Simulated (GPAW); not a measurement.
# Cost against accuracy in the optics of AgBr

Aim: to see which settings the spectrum of AgBr depends on, and what each costs. The cell comes from an older database entry, whose edges can differ from later determinations, mostly by under a per cent.

Calculated with GPAW 26.7.0; DFT, PBE, plane-wave PAW (GPAW data sets), scalar-relativistic, RPA, optical limit.

The database entry behind the starting cell differs from later determinations by our own check (about 0.6 % short of the room-temperature cell), so it need not match the best structure at ambient conditions.

## 1. Set-up

The structure is cubic, space group Fm-3m (No. 225). Conventional cell: a = 5.740 Å, b = 5.740 Å, c = 5.740 Å, α = 90.00°, β = 90.00°, γ = 90.00°. Nearest to Ag lie 6 Br at 2.87 Å. Nearest to Br lie 6 Ag at 2.87 Å. Farther neighbours and most contacts between anions are not listed.

Structure file:

```cif
data_structure
_symmetry_space_group_name_H-M 'Fm-3m'
_symmetry_Int_Tables_number 225
_cell_length_a 5.7403
_cell_length_b 5.7403
_cell_length_c 5.7403
_cell_angle_alpha 90.000
_cell_angle_beta 90.000
_cell_angle_gamma 90.000
_cell_volume 189.15
loop_
_atom_site_label
_atom_site_type_symbol
_atom_site_symmetry_multiplicity
_atom_site_Wyckoff_symbol
_atom_site_fract_x
_atom_site_fract_y
_atom_site_fract_z
_atom_site_occupancy
Ag1 Ag 4 a 0.00000 0.00000 0.00000 1
Br1 Br 4 b 0.50000 0.00000 0.00000 1
```

## 2. Ground state

The self-consistent density comes first; it also tells whether there is a gap, which decides the occupations and the need for a Drude term.

This step: DFT, PBE, plane-wave PAW (GPAW data sets), scalar-relativistic, ground state (GPAW 26.7.0).

File gs.py:

```python
from ase import Atoms
from ase.dft.bandgap import bandgap
from gpaw import GPAW, PW, FermiDirac

atoms = Atoms(['Ag', 'Br'],
              cell=[[0.000000000000, 2.870150000000, 2.870150000000],
                    [2.870150000000, 0.000000000000, 2.870150000000],
                    [2.870150000000, 2.870150000000, 0.000000000000]],
              scaled_positions=[[0.000000000000, 0.000000000000, 0.000000000000],
                                [0.500000000000, 0.500000000000, 0.500000000000]],
              pbc=[True, True, True])
atoms.calc = GPAW(mode=PW(500), xc='PBE', kpts={'size': (7, 7, 7), 'gamma': True},
                  occupations=FermiDirac(0.05), maxiter=150, txt='gs.txt')
print('energy (eV)', atoms.get_potential_energy())
print('Fermi level (eV)', atoms.calc.get_fermi_level())
print('valence electrons', atoms.calc.get_number_of_electrons())
print('gap (eV)', bandgap(atoms.calc, output=None)[0])
print('direct gap (eV)', bandgap(atoms.calc, direct=True, output=None)[0])
atoms.calc.write('gs.gpw')
```

On the command line:

```sh
$ OMP_NUM_THREADS=1 python gs.py
```

Numbers of over 12 decimals in the logs are rounded to 6 here.

What it wrote:

```text
__  _  _
 | _ |_)|_||  |
 |__||  | ||/\| - 26.7.0

Versions:
  Python: 3.12.14
  ASE:    3.29.0
  Numpy:  2.5.5
  Scipy:  1.18.1
  Libxc:  7.0.0

Input parameters:
  mode=PW(ecut=500.0),
  kpts=MonkhorstPack(size=(7, 7, 7), gamma=True),
  maxiter=150,
  occupations=Occupations(name='fermi-dirac', width=0.05, fixmagmom=False),
  xc=XC(name='PBE')

Diagonalizing LCAO Hamiltonian
Converting LCAO to pw mode

[...]
|         14 |        14.096 |     0.000 |
|         15 |        14.096 |     0.000 |

Gap: 0.729 eV
Transition (v -> c):
  (s=0, k=19, n=11, [0.43, 0.43, 0.43]) -> (s=0, k=0, n=12, [0.00, 0.00, 0.00])
Direct/indirect transitions are different
Direct gap: 2.615 eV
Transition at: (s=0, k=0, n=11, [0.00, 0.00, 0.00])

--- standard output ---
energy (eV) -5.080713
Fermi level (eV) 4.552958
valence electrons 24.0
gap (eV) 0.729254
direct gap (eV) 2.615016
[key lines of the parts left out:]
Converged in 8 steps
Free energy:      -5.080723
dipole moment: (-17.528112, -17.528112, -17.528112)  # |e|*Ang
```

Run time: 8.4 s. Hardware: 1 thread of Arm Neoverse V1, shared host; peak memory 0.14 GiB.

Numbers from this step:

* energy: -5.081 eV
* Fermi energy: 4.553 eV
* gap on the k-mesh: 0.7293 eV
* direct gap on the mesh: 2.615 eV
* electrons: 24

There is a gap, 0.73 eV on this mesh (points off the mesh can give less), so no carriers' term is needed.

## 3. Bands for the response

At the fixed density, many empty bands are solved on the mesh of the response, since the spectrum sums over them.

This step: DFT, PBE, plane-wave PAW (GPAW data sets), scalar-relativistic, bands at fixed density (GPAW 26.7.0).

File nscf.py:

```python
from ase.dft.bandgap import bandgap
from gpaw import GPAW, FermiDirac

calc = GPAW('gs.gpw').fixed_density(kpts={'size': (10, 10, 10), 'gamma': True}, nbands=54, convergence={'bands': 48},
                                    occupations=FermiDirac(0.001), txt='nscf.txt')
print('gap (eV)', bandgap(calc, output=None)[0])
print('direct gap (eV)', bandgap(calc, direct=True, output=None)[0])
print('top band over the Fermi level (eV)', min(calc.get_eigenvalues(kpt=k)[47] for k in range(len(calc.get_ibz_k_points()))) - calc.get_fermi_level())
calc.write('full.gpw', mode='all')
```

On the command line:

```sh
$ OMP_NUM_THREADS=1 python nscf.py
```

What it wrote:

```text
Diagonalizing LCAO Hamiltonian
Converting LCAO to pw mode
convergence criteria:
- Maximum integral of absolute [eigenst]ate change: 4e-08 eV^2 / valence electron
maximum number of iterations: 150

SCF iterations
|iter     |      energy | eigst |  dens |
|iter:   1||             | +3.69 |       |
|iter:   2||             | +2.37 |       |
|iter:   3||             | +1.22 |       |
[...]
|iter:  10||             | -6.48 |       |
|iter:  11||             | -7.14 |       |
|iter:  12||             | -7.58c|       |
SCF steps: 12
  __  _  _
 | _ |_)|_||  |
 |__||  | ||/\| - 26.7.0

Versions:
  Python: 3.12.14
  ASE:    3.29.0
  Numpy:  2.5.5
  Scipy:  1.18.1
  Libxc:  7.0.0

Input parameters:
  mode=PW(ecut=500.0),
  convergence={'bands': 48},
  gpts=array([21, 21, 21]),
  kpts=MonkhorstPack(size=(10, 10, 10), gamma=True),
  maxiter=150,
  nbands=54,
  occupations=Occupations(name='fermi-dirac', width=0.001, fixmagmom=False),
  parallel={},
  xc=XC(name='PBE')

--- standard output ---
gap (eV) 0.655294
direct gap (eV) 2.615016
top band over the Fermi level (eV) 41.518521
```

It took 74 s on 1 thread; peak memory 0.2 GiB.

This step gave:

- gap on the k-mesh: 0.6553 eV

## 4. Dielectric function, RPA

Local fields let the induced charge screen the field inside the cell, which as a rule lowers ε, most along directions where the density is uneven.

This step: DFT, PBE, plane-wave PAW (GPAW data sets), scalar-relativistic, RPA, optical limit (GPAW 26.7.0).

File df.py:

```python
from gpaw.response.df import DielectricFunction

df = DielectricFunction('full.gpw', frequencies={'type': 'nonlinear', 'domega0': 0.03, 'omega2': 8},
                        ecut=50,
                        eta=0.15,
                        nbands=48,
                        txt='df.txt')
for direction in ['x']:
    df.get_dielectric_function(xc='RPA', direction=direction, filename=f'df_{direction}.csv')
```

On the command line:

```sh
$ OMP_NUM_THREADS=1 python df.py
```

What it wrote:

```text
Using integrator: PointIntegrator
NonLinearFrequencyDescriptor(from 0.000 to 100.485 eV, 541 points)
Nonperiodic BCs:  [False False False]
Using integrator: PointIntegrator
NonLinearFrequencyDescriptor(from 0.000 to 100.485 eV, 541 points)
Nonperiodic BCs:  [False False False]

Calculating chi0 body with:
    Ground state adapter containing:
    Number of spins: 1
    Number of kpoints: 1000
    Number of irreducible kpoints: 47
    Number of completely occupied states: 12
    Number of partially occupied states: 12

    Linear response parametrization:
    q_c: [0.0, 0.0, 0.0]
[...]
Calculating chi0 optical extensions with:
    Ground state adapter containing:
    Number of spins: 1
    Number of kpoints: 1000
    Number of irreducible kpoints: 47
    Number of completely occupied states: 12
    Number of partially occupied states: 12

    Linear response parametrization:
    Number of frequency points: 541
    Planewave cutoff: 50.0
    Number of bands: 48
    Number of planewaves: 27
    Broadening (eta): 0.15
Integrating chi0 head and wings.

Symmetries of q_c:
    Direct symmetries (Uq -> q): 48
    Indirect symmetries (TUq -> q): 0
In total 48 allowed symmetries.

47 groups of equivalent kpoints. 95.3% reduction.

Integral kind: spectral function wings
```

It took 14 s on 1 thread; peak memory 0.24 GiB.

Read-outs, printed or worked out from the files:

- electronic dielectric constant ε∞, mean over x, y and z (by symmetry where fewer were run): 5.780
- main peak of Im epsilon, first axis: 4.400 eV

Values under the direct gap are tails of Lorentzian lines. Im ε, E ∥ x against photon energy; read off at these points:

| photon energy (eV) | Im ε, E ∥ x |
| --- | --- |
| 0.00 | 0 |
| 0.50 | 0.0303 |
| 1.00 | 0.0669 |
| 1.50 | 0.122 |
| 2.00 | 0.232 |
| 2.50 | 0.748 |
| 3.00 | 2.36 |
| 3.50 | 4.28 |
| 4.00 | 7.91 |
| 4.38 | 10.6 |
| 4.50 | 9.87 |
| 5.00 | 6.80 |
| 5.50 | 4.65 |
| 6.00 | 3.84 |
| 6.50 | 3.47 |
| 7.00 | 3.01 |
| 7.50 | 3.96 |
| 7.91 | 4.11 |
| 8.00 | 3.86 |
| 8.50 | 3.32 |
| 9.00 | 2.80 |
| 9.50 | 2.89 |
| 10.00 | 2.75 |
| 10.50 | 2.79 |
| 11.00 | 2.17 |
| 11.50 | 2.11 |
| 12.00 | 1.95 |
| 12.50 | 1.67 |
| 13.00 | 1.30 |
| 13.50 | 0.983 |

The Im ε, E ∥ x has its highest peak at 4.38 eV. 

## 5. Scissors of 0.4 eV

A scissors shift moves all empty bands up rigidly, as a cheap stand-in for the quasiparticle correction.

df.py: that of step 4 with these lines changed.

```diff
@@ -6,2 +6,3 @@
                         nbands=48,
+                        eshift=0.4,
                         txt='df.txt')
```

On the command line:

```sh
$ OMP_NUM_THREADS=1 python df.py
```

What it wrote:

```text
Using integrator: PointIntegrator
NonLinearFrequencyDescriptor(from 0.000 to 100.485 eV, 541 points)
Nonperiodic BCs:  [False False False]
Using integrator: PointIntegrator
NonLinearFrequencyDescriptor(from 0.000 to 100.485 eV, 541 points)
Nonperiodic BCs:  [False False False]

Calculating chi0 body with:
    Ground state adapter containing:
    Number of spins: 1
    Number of kpoints: 1000
    Number of irreducible kpoints: 47
    Number of completely occupied states: 12
    Number of partially occupied states: 12

    Linear response parametrization:
    q_c: [0.0, 0.0, 0.0]
[...]
Calculating chi0 optical extensions with:
    Ground state adapter containing:
    Number of spins: 1
    Number of kpoints: 1000
    Number of irreducible kpoints: 47
    Number of completely occupied states: 12
    Number of partially occupied states: 12

    Linear response parametrization:
    Number of frequency points: 541
    Planewave cutoff: 50.0
    Number of bands: 48
    Number of planewaves: 27
    Broadening (eta): 0.15
Integrating chi0 head and wings.

Symmetries of q_c:
    Direct symmetries (Uq -> q): 48
    Indirect symmetries (TUq -> q): 0
In total 48 allowed symmetries.

47 groups of equivalent kpoints. 95.3% reduction.

Integral kind: spectral function wings
```

It took 14 s on 1 thread; peak memory 0.24 GiB.

Numbers from this step:

| Item | Value |
| --- | --- |
| electronic dielectric constant ε∞, mean over x, y and z (by symmetry where fewer were run) | 5.456 |
| main peak of Im epsilon, first axis | 4.801 eV |

The runs together. Table of Im ε by photon energy; read off at these points:

| photon energy (eV) | base run | scissors of 0.4 eV |
| --- | --- | --- |
| 0.00 | 0 | 0 |
| 0.50 | 0.0303 | 0.0229 |
| 1.00 | 0.0669 | 0.0495 |
| 1.50 | 0.122 | 0.0856 |
| 2.00 | 0.232 | 0.145 |
| 2.50 | 0.748 | 0.279 |
| 3.00 | 2.36 | 1.06 |
| 3.50 | 4.28 | 2.27 |
| 4.00 | 7.91 | 4.53 |
| 4.38 | 10.6 | 7.72 |
| 4.50 | 9.87 | 8.23 |
| 4.79 | 9.35 | 10.6 |
| 5.00 | 6.80 | 9.20 |
| 5.50 | 4.65 | 5.76 |
| 6.00 | 3.84 | 4.80 |
| 6.50 | 3.47 | 3.93 |
| 7.00 | 3.01 | 3.08 |
| 7.50 | 3.96 | 3.08 |
| 7.91 | 4.11 | 3.98 |
| 8.00 | 3.86 | 4.05 |
| 8.50 | 3.32 | 3.59 |
| 9.00 | 2.80 | 3.21 |
| 9.50 | 2.89 | 2.69 |
| 10.00 | 2.75 | 2.95 |
| 10.50 | 2.79 | 2.76 |
| 11.00 | 2.17 | 2.59 |
| 11.50 | 2.11 | 2.29 |
| 12.00 | 1.95 | 2.03 |
| 12.50 | 1.67 | 2.01 |
| 13.00 | 1.30 | 1.52 |
| 13.50 | 0.983 | 1.25 |

ε∞ goes from 5.78 to 5.46 and the main peak goes from 4.40 to 4.80 eV, at about the same cost with the bands' step included (this step alone took 14 s, against 14 s).

The Im ε (base run) has its highest peak at 4.38 eV. 

## 6. Scissors of 0.8 eV

The gap is opened by hand; the transitions move up and the static response falls.

df.py: that of step 5 with these lines changed.

```diff
@@ -6,3 +6,3 @@
                         nbands=48,
-                        eshift=0.4,
+                        eshift=0.8,
                         txt='df.txt')
```

On the command line:

```sh
$ OMP_NUM_THREADS=1 python df.py
```

What it wrote:

```text
Using integrator: PointIntegrator
NonLinearFrequencyDescriptor(from 0.000 to 100.485 eV, 541 points)
Nonperiodic BCs:  [False False False]
Using integrator: PointIntegrator
NonLinearFrequencyDescriptor(from 0.000 to 100.485 eV, 541 points)
Nonperiodic BCs:  [False False False]

Calculating chi0 body with:
    Ground state adapter containing:
    Number of spins: 1
    Number of kpoints: 1000
    Number of irreducible kpoints: 47
    Number of completely occupied states: 12
    Number of partially occupied states: 12

    Linear response parametrization:
    q_c: [0.0, 0.0, 0.0]
[...]
Calculating chi0 optical extensions with:
    Ground state adapter containing:
    Number of spins: 1
    Number of kpoints: 1000
    Number of irreducible kpoints: 47
    Number of completely occupied states: 12
    Number of partially occupied states: 12

    Linear response parametrization:
    Number of frequency points: 541
    Planewave cutoff: 50.0
    Number of bands: 48
    Number of planewaves: 27
    Broadening (eta): 0.15
Integrating chi0 head and wings.

Symmetries of q_c:
    Direct symmetries (Uq -> q): 48
    Indirect symmetries (TUq -> q): 0
In total 48 allowed symmetries.

47 groups of equivalent kpoints. 95.3% reduction.

Integral kind: spectral function wings
```

It took 13 s on 1 thread; peak memory 0.24 GiB.

Read-outs, printed or worked out from the files:

```
electronic dielectric constant ε∞, mean over x, y and z (by symmetry where fewer were run) : 5.179
main peak of Im epsilon, first axis                                                        : 5.201 eV
```

The runs together. Table of Im ε by photon energy; read off at these points:

| photon energy (eV) | base run | scissors of 0.8 eV |
| --- | --- | --- |
| 0.00 | 0 | 0 |
| 0.50 | 0.0303 | 0.0178 |
| 1.00 | 0.0669 | 0.0380 |
| 1.50 | 0.122 | 0.0637 |
| 2.00 | 0.232 | 0.101 |
| 2.50 | 0.748 | 0.167 |
| 3.00 | 2.36 | 0.338 |
| 3.50 | 4.28 | 1.40 |
| 4.00 | 7.91 | 2.32 |
| 4.38 | 10.6 | 4.55 |
| 4.50 | 9.87 | 4.64 |
| 5.00 | 6.80 | 8.57 |
| 5.22 | 5.42 | 10.6 |
| 5.50 | 4.65 | 9.36 |
| 6.00 | 3.84 | 5.47 |
| 6.50 | 3.47 | 4.56 |
| 7.00 | 3.01 | 4.24 |
| 7.50 | 3.96 | 2.91 |
| 7.91 | 4.11 | 3.09 |
| 8.00 | 3.86 | 3.31 |
| 8.50 | 3.32 | 4.00 |
| 9.00 | 2.80 | 3.59 |
| 9.50 | 2.89 | 3.13 |
| 10.00 | 2.75 | 2.58 |
| 10.50 | 2.79 | 2.99 |
| 11.00 | 2.17 | 2.78 |
| 11.50 | 2.11 | 2.37 |
| 12.00 | 1.95 | 2.29 |
| 12.50 | 1.67 | 1.92 |
| 13.00 | 1.30 | 2.01 |
| 13.50 | 0.983 | 1.43 |

ε∞ goes from 5.78 to 5.18 and the main peak goes from 4.40 to 5.20 eV, at about the same cost with the bands' step included (this step alone took 13 s, against 14 s).

The Im ε (base run) has its highest peak at 4.38 eV. 

## 7. Scissors of 1.2 eV

df.py: that of step 6 with these lines changed.

```diff
@@ -6,3 +6,3 @@
                         nbands=48,
-                        eshift=0.8,
+                        eshift=1.2,
                         txt='df.txt')
```

On the command line:

```sh
$ OMP_NUM_THREADS=1 python df.py
```

What it wrote:

```text
Using integrator: PointIntegrator
NonLinearFrequencyDescriptor(from 0.000 to 100.485 eV, 541 points)
Nonperiodic BCs:  [False False False]
Using integrator: PointIntegrator
NonLinearFrequencyDescriptor(from 0.000 to 100.485 eV, 541 points)
Nonperiodic BCs:  [False False False]

Calculating chi0 body with:
    Ground state adapter containing:
    Number of spins: 1
    Number of kpoints: 1000
    Number of irreducible kpoints: 47
    Number of completely occupied states: 12
    Number of partially occupied states: 12

    Linear response parametrization:
    q_c: [0.0, 0.0, 0.0]
[...]
Calculating chi0 optical extensions with:
    Ground state adapter containing:
    Number of spins: 1
    Number of kpoints: 1000
    Number of irreducible kpoints: 47
    Number of completely occupied states: 12
    Number of partially occupied states: 12

    Linear response parametrization:
    Number of frequency points: 541
    Planewave cutoff: 50.0
    Number of bands: 48
    Number of planewaves: 27
    Broadening (eta): 0.15
Integrating chi0 head and wings.

Symmetries of q_c:
    Direct symmetries (Uq -> q): 48
    Indirect symmetries (TUq -> q): 0
In total 48 allowed symmetries.

47 groups of equivalent kpoints. 95.3% reduction.

Integral kind: spectral function wings
```

Elapsed: 14 s, on 1 thread; peak memory 0.24 GiB.

Numbers from this step:

- electronic dielectric constant ε∞, mean over x, y and z (by symmetry where fewer were run): 4.939
- main peak of Im epsilon, first axis: 5.603 eV

The runs together. Table of Im ε by photon energy; read off at these points:

| photon energy (eV) | base run | scissors of 1.2 eV |
| --- | --- | --- |
| 0.00 | 0 | 0 |
| 0.50 | 0.0303 | 0.0143 |
| 1.00 | 0.0669 | 0.0300 |
| 1.50 | 0.122 | 0.0492 |
| 2.00 | 0.232 | 0.0754 |
| 2.50 | 0.748 | 0.116 |
| 3.00 | 2.36 | 0.192 |
| 3.50 | 4.28 | 0.419 |
| 4.00 | 7.91 | 1.94 |
| 4.38 | 10.6 | 2.26 |
| 4.50 | 9.87 | 2.89 |
| 5.00 | 6.80 | 5.39 |
| 5.50 | 4.65 | 9.74 |
| 5.61 | 4.79 | 10.6 |
| 6.00 | 3.84 | 9.29 |
| 6.50 | 3.47 | 5.09 |
| 7.00 | 3.01 | 4.30 |
| 7.50 | 3.96 | 4.47 |
| 7.91 | 4.11 | 2.90 |
| 8.00 | 3.86 | 2.91 |
| 8.50 | 3.32 | 3.53 |
| 9.00 | 2.80 | 4.07 |
| 9.50 | 2.89 | 3.64 |
| 10.00 | 2.75 | 3.03 |
| 10.50 | 2.79 | 2.65 |
| 11.00 | 2.17 | 2.94 |
| 11.50 | 2.11 | 2.80 |
| 12.00 | 1.95 | 2.21 |
| 12.50 | 1.67 | 2.21 |
| 13.00 | 1.30 | 1.87 |
| 13.50 | 0.983 | 1.92 |

ε∞ goes from 5.78 to 4.94 and the main peak goes from 4.40 to 5.60 eV, at about the same cost with the bands' step included (this step alone took 14 s, against 14 s).

The Im ε (base run) has its highest peak at 4.38 eV. 

(Part 1 of 2 ends here.)

[Machine, clock and banner lines and Python warnings are left out of the logs.]

[Logs are printed without paths, hosts, clocks, repeated set-up lines and the standing remarks that a program may print on its own settings, such as how far it seeks lower states.]

[Hosts, paths, dates, database ids (printed as entryN), source tags and the programs' standing remarks are cut or masked in the printed files.]
